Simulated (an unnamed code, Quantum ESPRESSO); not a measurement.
# Quantum ESPRESSO and the unnamed code on the carriers of CuCl

Aim: do two plane-wave programs agree on the gap, masses and deformation potentials of CuCl?

Program: Quantum ESPRESSO 7.5 and the unnamed code. Level of theory: DFT LDA, scalar-relativistic, plane waves, GBRV ultrasoft pseudopotentials, in the first sound run; inputs show where later runs differ. Results are calculated unless marked as measured.

**1. The starting structure**

The structure is cubic, space group F-43m (No. 216). The conventional cell has a = 5.202 Å, b = 5.202 Å, c = 5.202 Å, α = 90.00°, β = 90.00°, γ = 90.00°. Nearest to Cu lie 4 Cl at 2.25 Å. Nearest to Cl lie 4 Cu at 2.25 Å. Farther neighbours and most contacts between anions are not listed.

As a file:

```cif
data_structure
_symmetry_space_group_name_H-M 'P 1'
_symmetry_Int_Tables_number 1
_cell_length_a 3.6785
_cell_length_b 3.6785
_cell_length_c 3.6785
_cell_angle_alpha 60.000
_cell_angle_beta 60.000
_cell_angle_gamma 60.000
_cell_volume 35.20
loop_
_atom_site_label
_atom_site_type_symbol
_atom_site_fract_x
_atom_site_fract_y
_atom_site_fract_z
_atom_site_occupancy
Cu1 Cu 0.99150 0.99150 0.99150 1
Cl2 Cl 0.24150 0.24150 0.24150 1
```

**2. Ground state, Quantum ESPRESSO**

The self-consistent density of the unstrained cell, on which its band runs build.

Contents of scf.in:

```
&control
   calculation = 'scf'
   prefix = 'x'
   outdir = './tmp'
   pseudo_dir = './pseudo'
   tprnfor = .true.
   tstress = .true.
/
&system
   ibrav = 0
   nat = 2
   ntyp = 2
   ecutwfc = 45.0
   ecutrho = 270.0
   occupations = 'fixed'
   nbnd = 15
/
&electrons
   conv_thr = 1.0d-12
   mixing_beta = 0.7
   electron_maxstep = 100
/
ATOMIC_SPECIES
 Cu     63.5460  Cu.upf
 Cl     35.4500  Cl.upf
CELL_PARAMETERS angstrom
     1.839245130    1.061888671    3.003474721
    -1.839245130    1.061888671    3.003474721
     0.000000000   -2.123777343    3.003474721
ATOMIC_POSITIONS crystal
 Cu     0.991504324   0.991504324   0.991504324
 Cl     0.241504324   0.241504324   0.241504324
K_POINTS automatic
 12 12 12 0 0 0
```

On the command line:

```
OMP_NUM_THREADS=1 mpirun -n 4 pw.x -nk 4 -in scf.in > scf.out
```

What it wrote:

```text
Program PWSCF v.7.5

     This program is part of the open-source Quantum ESPRESSO suite
     for quantum simulation of materials; please cite
         "P. Giannozzi et al., J. Phys.:Condens. Matter 21 395502 (2009);
         "P. Giannozzi et al., J. Phys.:Condens. Matter 29 465901 (2017);
         "P. Giannozzi et al., J. Chem. Phys. 152 154105 (2020);
     in publications or presentations arising from this work. More details at

     Message from routine setup:
     using ibrav=0 with symmetry is DISCOURAGED, use correct ibrav instead

     G-vector sticks info
     --------------------
     sticks:   dense  smooth     PW     G-vecs:    dense   smooth      PW
     Sum         913     595    199                17933     9721    1837

     Using Slab Decomposition

     bravais-lattice index     =            0
     lattice parameter (alat)  =       6.9513  a.u.
     unit-cell volume          =     237.5147 (a.u.)^3
     number of atoms/cell      =            2
     number of atomic types    =            2
     number of electrons       =        26.00
     number of Kohn-Sham states=           15
     kinetic-energy cutoff     =      45.0000  Ry
     charge density cutoff     =     270.0000  Ry
     scf convergence threshold =      1.0E-12
     mixing beta               =       0.7000
     number of iterations used =            8  plain     mixing
     Exchange-correlation=  SLA  PZ   NOGX NOGC
                           (   1   1   0   0   0   0   0)

     celldm(1)=   6.951339  celldm(2)=   0.000000  celldm(3)=   0.000000
     celldm(4)=   0.000000  celldm(5)=   0.000000  celldm(6)=   0.000000

     crystal axes: (cart. coord. in units of alat)
               a(1) = (   0.500000   0.288675   0.816497 )
               a(2) = (  -0.500000   0.288675   0.816497 )
               a(3) = (   0.000000  -0.577350   0.816497 )

     reciprocal axes: (cart. coord. in units 2 pi/alat)
               b(1) = (  1.000000  0.577350  0.408248 )
               b(2) = ( -1.000000  0.577350  0.408248 )
               b(3) = (  0.000000 -1.154701  0.408248 )

     PseudoPot. # 1 for Cu read from file:
     ./pseudo/Cu.upf
     Pseudo is Ultrasoft + core correction, Zval = 19.0
     Using radial grid of  867 points,  6 beta functions with:
                l(1) =   0
                l(2) =   0
                l(3) =   1
                l(4) =   1
                l(5) =   2
                l(6) =   2
     Q(r) pseudized with  8 coefficients,  rinner =    1.150   1.150   1.150
                                                       1.150   1.150

     PseudoPot. # 2 for Cl read from file:
     ./pseudo/Cl.upf
     Pseudo is Ultrasoft + core correction, Zval =  7.0
     Using radial grid of  909 points,  6 beta functions with:
                l(1) =   0
                l(2) =   0
                l(3) =   1
                l(4) =   1
                l(5) =   2
                l(6) =   2
     Q(r) pseudized with  8 coefficients,  rinner =    1.300   1.300   1.300
                                                       1.300   1.300

     atomic species   valence    mass     pseudopotential
     Cu               19.00    63.54600     Cu( 1.00)
     Cl                7.00    35.45000     Cl( 1.00)

      6 Sym. Ops. (no inversion) found

   Cartesian axes

     site n.     atom                  positions (alat units)
         1        Cu     tau(   1) = (   0.0000000  -0.0000000   2.4286797  )
         2        Cl     tau(   2) = (  -0.0000000  -0.0000000   0.5915624  )

     number of k points=   189

     Number of k-points >= 100: set verbosity='high' to print them.

     Dense  grid:    17933 G-vectors     FFT dimensions: (  40,  40,  40)

     Smooth grid:     9721 G-vectors     FFT dimensions: (  30,  30,  30)

     Initial potential from superposition of free atoms

     starting charge      25.0000, renormalised to      26.0000

     negative rho (up, down):  1.508E-02 0.000E+00
     Starting wfcs are   17 randomized atomic wfcs

     per-process dynamical memory:    33.5 Mb

     Self-consistent Calculation

     iteration #  1     ecut=    45.00 Ry     beta= 0.70
     Davidson diagonalization with overlap
     ethr =  1.00E-02,  avg # of iterations =  4.0

     negative rho (up, down):  1.374E-02 0.000E+00

     total energy              =    -436.11627863 Ry
     estimated scf accuracy    <       1.15676915 Ry

     iteration #  2     ecut=    45.00 Ry     beta= 0.70
     Davidson diagonalization with overlap
     ethr =  4.45E-03,  avg # of iterations =  3.9

     negative rho (up, down):  1.366E-02 0.000E+00

     total energy              =    -436.43322683 Ry
     estimated scf accuracy    <       3.89224178 Ry

     iteration #  3     ecut=    45.00 Ry     beta= 0.70
     Davidson diagonalization with overlap
     ethr =  4.45E-03,  avg # of iterations =  2.9

     negative rho (up, down):  1.377E-02 0.000E+00

     total energy              =    -436.86294257 Ry
     estimated scf accuracy    <       0.16351470 Ry

     iteration #  4     ecut=    45.00 Ry     beta= 0.70
     Davidson diagonalization with overlap
     ethr =  6.29E-04,  avg # of iterations =  2.5

     negative rho (up, down):  1.368E-02 0.000E+00

     total energy              =    -436.88804386 Ry
     estimated scf accuracy    <       0.01015425 Ry

     iteration #  5     ecut=    45.00 Ry     beta= 0.70
     Davidson diagonalization with overlap
     ethr =  3.91E-05,  avg # of iterations =  4.6

     negative rho (up, down):  1.356E-02 0.000E+00

     total energy              =    -436.89292674 Ry
     estimated scf accuracy    <       0.00042872 Ry

     iteration #  6     ecut=    45.00 Ry     beta= 0.70
     Davidson diagonalization with overlap
     ethr =  1.65E-06,  avg # of iterations =  5.0

     negative rho (up, down):  1.344E-02 0.000E+00

     total energy              =    -436.89305951 Ry
     estimated scf accuracy    <       0.00006767 Ry

     iteration #  7     ecut=    45.00 Ry     beta= 0.70
     Davidson diagonalization with overlap
     ethr =  2.60E-07,  avg # of iterations =  4.0

     negative rho (up, down):  1.343E-02 0.000E+00

     total energy              =    -436.89308314 Ry
     estimated scf accuracy    <       0.00004196 Ry

     iteration #  8     ecut=    45.00 Ry     beta= 0.70
     Davidson diagonalization with overlap
     ethr =  1.61E-07,  avg # of iterations =  1.1

     negative rho (up, down):  1.342E-02 0.000E+00

     total energy              =    -436.89308262 Ry
     estimated scf accuracy    <       0.00000929 Ry

     iteration #  9     ecut=    45.00 Ry     beta= 0.70
     Davidson diagonalization with overlap
     ethr =  3.57E-08,  avg # of iterations =  2.3

     negative rho (up, down):  1.342E-02 0.000E+00

     total energy              =    -436.89308454 Ry
     estimated scf accuracy    <       0.00000013 Ry

     iteration # 10     ecut=    45.00 Ry     beta= 0.70
     Davidson diagonalization with overlap
     ethr =  4.93E-10,  avg # of iterations =  7.6

     negative rho (up, down):  1.341E-02 0.000E+00

     total energy              =    -436.89308490 Ry
     estimated scf accuracy    <       0.00000033 Ry

     iteration # 11     ecut=    45.00 Ry     beta= 0.70
     Davidson diagonalization with overlap
     ethr =  4.93E-10,  avg # of iterations =  2.0

     negative rho (up, down):  1.340E-02 0.000E+00

     total energy              =    -436.89308487 Ry
     estimated scf accuracy    <       0.00000009 Ry

     iteration # 12     ecut=    45.00 Ry     beta= 0.70
     Davidson diagonalization with overlap
     ethr =  3.46E-10,  avg # of iterations =  4.0

     negative rho (up, down):  1.341E-02 0.000E+00

     total energy              =    -436.89308490 Ry
     estimated scf accuracy    <       0.00000003 Ry

     iteration # 13     ecut=    45.00 Ry     beta= 0.70
     Davidson diagonalization with overlap
     ethr =  1.27E-10,  avg # of iterations =  1.2

     negative rho (up, down):  1.341E-02 0.000E+00

     total energy              =    -436.89308490 Ry
     estimated scf accuracy    <          8.0E-09 Ry

     iteration # 14     ecut=    45.00 Ry     beta= 0.70
     Davidson diagonalization with overlap
     ethr =  3.08E-11,  avg # of iterations =  2.4

     negative rho (up, down):  1.341E-02 0.000E+00

     total energy              =    -436.89308490 Ry
     estimated scf accuracy    <          8.2E-10 Ry

     iteration # 15     ecut=    45.00 Ry     beta= 0.70
     Davidson diagonalization with overlap
     ethr =  3.15E-12,  avg # of iterations =  5.0

     negative rho (up, down):  1.341E-02 0.000E+00

     total energy              =    -436.89308490 Ry
     estimated scf accuracy    <          1.2E-09 Ry

     iteration # 16     ecut=    45.00 Ry     beta= 0.70
     Davidson diagonalization with overlap
     ethr =  3.15E-12,  avg # of iterations =  1.8

     negative rho (up, down):  1.341E-02 0.000E+00

     total energy              =    -436.89308490 Ry
     estimated scf accuracy    <          3.3E-10 Ry

     iteration # 17     ecut=    45.00 Ry     beta= 0.70
     Davidson diagonalization with overlap
     ethr =  1.28E-12,  avg # of iterations =  4.0

     negative rho (up, down):  1.341E-02 0.000E+00

     total energy              =    -436.89308490 Ry
     estimated scf accuracy    <          2.3E-10 Ry

     iteration # 18     ecut=    45.00 Ry     beta= 0.70
     Davidson diagonalization with overlap
     ethr =  8.90E-13,  avg # of iterations =  1.2

     negative rho (up, down):  1.341E-02 0.000E+00

     total energy              =    -436.89308490 Ry
     estimated scf accuracy    <          4.6E-11 Ry

     iteration # 19     ecut=    45.00 Ry     beta= 0.70
     Davidson diagonalization with overlap
     ethr =  1.78E-13,  avg # of iterations =  2.3

     negative rho (up, down):  1.341E-02 0.000E+00

     total energy              =    -436.89308490 Ry
     estimated scf accuracy    <          2.9E-12 Ry

     iteration # 20     ecut=    45.00 Ry     beta= 0.70
     Davidson diagonalization with overlap
     ethr =  1.00E-13,  avg # of iterations =  1.1

     negative rho (up, down):  1.341E-02 0.000E+00

     End of self-consistent calculation

     Number of k-points >= 100: set verbosity='high' to print the bands.

     highest occupied, lowest unoccupied level (ev):     8.4354    9.0620

!    total energy              =    -436.89308490 Ry
     estimated scf accuracy    <          1.7E-13 Ry

     The total energy is the sum of the following terms:
     one-electron contribution =    -373.76820716 Ry
     hartree contribution      =     197.59049984 Ry
     xc contribution           =     -47.79940189 Ry
     ewald contribution        =    -212.91597569 Ry

     convergence has been achieved in  20 iterations

     negative rho (up, down):  1.341E-02 0.000E+00

     Forces acting on atoms (cartesian axes, Ry/au):

     atom    1 type  1   force =    -0.00000000   -0.00000000   -0.00000024
     atom    2 type  2   force =     0.00000000    0.00000000    0.00000024

     Total force =     0.000000     Total SCF correction =     0.000000

     Computing stress (Cartesian axis) and pressure

     negative rho (up, down):  1.341E-02 0.000E+00
          total   stress  (Ry/bohr**3)                   (kbar)     P=        1.42
   0.00000962  -0.00000000  -0.00000000            1.42       -0.00       -0.00
  -0.00000000   0.00000962   0.00000000           -0.00        1.42        0.00
  -0.00000000   0.00000000   0.00000964           -0.00        0.00        1.42

     Writing all to output data dir ./tmp/x.save/ :
     XML data file, charge density, pseudopotentials, collected wavefunctions

   JOB DONE.
```

The job ended after 25 s (4 MPI ranks of Arm Neoverse V2, shared host; peak memory 0.1 GiB; 1.7 min of CPU time).

Numbers from this step:

```yaml
free_energy: -5944.2332 eV
energy_per_atom: -2972.1166 eV
volume_per_atom: 17.60 Å³
pressure: 0.142 GPa
gap_on_the_ground_state_mesh: 0.6266 eV
```

At this level the gap is 0.63 eV on the k-mesh of the self-consistent run, which can miss the band edges.

**3. Bands over the whole zone, Quantum ESPRESSO**

Transport needs the bands over the whole zone. They are solved at fixed density on 22×22×22 points, with empty bands.

Contents of nscf.in:

```
&control
  verbosity = 'high'
   calculation = 'nscf'
   prefix = 'x'
   outdir = './tmp'
   pseudo_dir = './pseudo'
/
&system
  nbnd = 21
   ibrav = 0
   nat = 2
   ntyp = 2
   ecutwfc = 45.0
   ecutrho = 270.0
   occupations = 'fixed'
/
&electrons
  diago_full_acc = .true.
  diago_thr_init = 1.0d-9
   conv_thr = 1.0d-12
   mixing_beta = 0.7
   electron_maxstep = 100
/
ATOMIC_SPECIES
 Cu     63.5460  Cu.upf
 Cl     35.4500  Cl.upf
CELL_PARAMETERS angstrom
     1.839245130    1.061888671    3.003474721
    -1.839245130    1.061888671    3.003474721
     0.000000000   -2.123777343    3.003474721
ATOMIC_POSITIONS crystal
 Cu     0.991504324   0.991504324   0.991504324
 Cl     0.241504324   0.241504324   0.241504324
K_POINTS automatic
 22 22 22 0 0 0
```

On the command line:

```
OMP_NUM_THREADS=1 mpirun -n 4 pw.x -nk 4 -in nscf.in > nscf.out
```

What it wrote:

```text
[banner, memory and clock lines left out]
Program PWSCF v.7.5

     Atomic positions and unit cell read from directory:
     ./tmp/x.save/

     Message from routine setup:
     using ibrav=0 with symmetry is DISCOURAGED, use correct ibrav instead

     G-vector sticks info

     bravais-lattice index     =            0
     lattice parameter (alat)  =       6.9513  a.u.
     unit-cell volume          =     237.5147 (a.u.)^3
     number of atoms/cell      =            2
     number of atomic types    =            2
     number of electrons       =        26.00
     number of Kohn-Sham states=           21
     kinetic-energy cutoff     =      45.0000  Ry
     charge density cutoff     =     270.0000  Ry
     Exchange-correlation=  SLA  PZ   NOGX NOGC
                           (   1   1   0   0   0   0   0)

     celldm(1)=   6.951339  celldm(2)=   0.000000  celldm(3)=   0.000000
     celldm(4)=   0.000000  celldm(5)=   0.000000  celldm(6)=   0.000000

     crystal axes: (cart. coord. in units of alat)
               a(1) = (   0.500000   0.288675   0.816497 )
               a(2) = (  -0.500000   0.288675   0.816497 )
               a(3) = (   0.000000  -0.577350   0.816497 )

     reciprocal axes: (cart. coord. in units 2 pi/alat)
               b(1) = (  1.000000  0.577350  0.408248 )
               b(2) = ( -1.000000  0.577350  0.408248 )
               b(3) = (  0.000000 -1.154701  0.408248 )

     PseudoPot. # 1 for Cu read from file:
     ./pseudo/Cu.upf
     Pseudo is Ultrasoft + core correction, Zval = 19.0
     Using radial grid of  867 points,  6 beta functions with:
                l(1) =   0
                l(2) =   0
                l(3) =   1
                l(4) =   1
                l(5) =   2
                l(6) =   2
     Q(r) pseudized with  8 coefficients,  rinner =    1.150   1.150   1.150
                                                       1.150   1.150

     PseudoPot. # 2 for Cl read from file:
     ./pseudo/Cl.upf
     Pseudo is Ultrasoft + core correction, Zval =  7.0
     Using radial grid of  909 points,  6 beta functions with:
                l(1) =   0
                l(2) =   0
                l(3) =   1
                l(4) =   1
                l(5) =   2
                l(6) =   2
     Q(r) pseudized with  8 coefficients,  rinner =    1.300   1.300   1.300
                                                       1.300   1.300

     atomic species   valence    mass     pseudopotential
     Cu               19.00    63.54600     Cu( 1.00)
     Cl                7.00    35.45000     Cl( 1.00)

      6 Sym. Ops. (no inversion) found

   Cartesian axes

     site n.     atom                  positions (alat units)
         1        Cu     tau(   1) = (   0.0000000  -0.0000000   2.4286797  )
         2        Cl     tau(   2) = (  -0.0000000  -0.0000000   0.5915624  )

   Crystallographic axes

     site n.     atom                  positions (cryst. coord.)
         1        Cu     tau(   1) = (  0.9915043  0.9915043  0.9915043  )
         2        Cl     tau(   2) = (  0.2415043  0.2415043  0.2415043  )

     number of k points=  1024
                       cart. coord. in units 2pi/alat
        k(    1) = (   0.0000000   0.0000000   0.0000000), wk =   0.0001878
        k(    2) = (   0.0000000  -0.0524864   0.0185567), wk =   0.0011270
        k(    3) = (   0.0000000  -0.1049728   0.0371135), wk =   0.0011270
        k(    4) = (   0.0000000  -0.1574592   0.0556702), wk =   0.0011270
        k(    5) = (   0.0000000  -0.2099456   0.0742270), wk =   0.0011270
        k(    6) = (   0.0000000  -0.2624319   0.0927837), wk =   0.0011270
        [...]

                       cryst. coord.
        k(    1) = (   0.0000000   0.0000000   0.0000000), wk =   0.0001878
        k(    2) = (  -0.0000000  -0.0000000   0.0454545), wk =   0.0011270
        k(    3) = (  -0.0000000  -0.0000000   0.0909091), wk =   0.0011270
        k(    4) = (  -0.0000000  -0.0000000   0.1363636), wk =   0.0011270
        k(    5) = (  -0.0000000  -0.0000000   0.1818182), wk =   0.0011270
        k(    6) = (  -0.0000000  -0.0000000   0.2272727), wk =   0.0011270
        [...]
[... output cut ...]
10  12.3684  13.5362  16.0439
    17.7352  19.2925  21.6335  22.8694  24.1068

          k =-0.2727 0.8923 0.0742 (  1206 PWs)   bands (ev):

  -102.2125 -60.1011 -60.1007 -60.1006  -8.3078   1.4392   2.5633   2.9486
     6.2143   6.4789   6.6822   7.0362   7.3137  12.5294  13.5853  16.0052
    17.9600  19.3156  21.8825  22.5575  23.7994

          k =-0.2727 0.8398 0.0928 (  1205 PWs)   bands (ev):

  -102.2125 -60.1011 -60.1008 -60.1006  -8.2789   1.4867   2.4670   2.9122
     6.2120   6.3982   6.6852   6.9664   7.3162  12.7549  13.6860  15.9464
    17.7377  19.6294  21.9780  22.5451  23.3743

          k =-0.2727 0.7873 0.1113 (  1210 PWs)   bands (ev):

  -102.2125 -60.1011 -60.1008 -60.1006  -8.2593   1.5656   2.3468   2.8821
     6.1943   6.3528   6.6752   6.9388   7.3205  12.9900  13.8366  15.9368
    17.2165  20.0480  21.9737  22.6316  23.0335

          k =-0.2727 0.7348 0.1299 (  1207 PWs)   bands (ev):

  -102.2125 -60.1010 -60.1008 -60.1006  -8.2505   1.6687   2.2079   2.8707
     6.1685   6.3456   6.6654   6.9350   7.3308  13.1957  13.9909  15.9829
    16.6824  20.2492  21.9538  22.4663  23.1848

     [... levels at further points cut ...]
          k = 0.0000 0.0000-0.6124 (  1194 PWs)   bands (ev):

  -102.2125 -60.1012 -60.1004 -60.1004  -8.4526   1.0863   3.0584   3.0584
     6.5280   6.5280   6.6002   7.6793   7.6793  11.3698  15.4635  15.4635
    15.6329  20.7023  21.3938  21.3938  23.5019

     highest occupied, lowest unoccupied level (ev):     8.4354    9.0620

     XML data file, pseudopotentials, collected wavefunctions
```

It took 73 s on 4 MPI ranks; peak memory 0.1 GiB; 4.9 min of CPU time.

This step gave:

- gap on the band mesh: 0.6266 eV

(Continued in part 2 of 4.)

[Launcher and loader lines and one remark on files are left out of these logs.]

[Logs are printed without paths, hosts, clocks, repeated set-up lines and the standing remarks that a program may print on its own settings, such as how far it seeks lower states.]

[Hosts, paths, dates, database ids (printed as entryN), source tags and the programs' standing remarks are cut or masked in the printed files.]
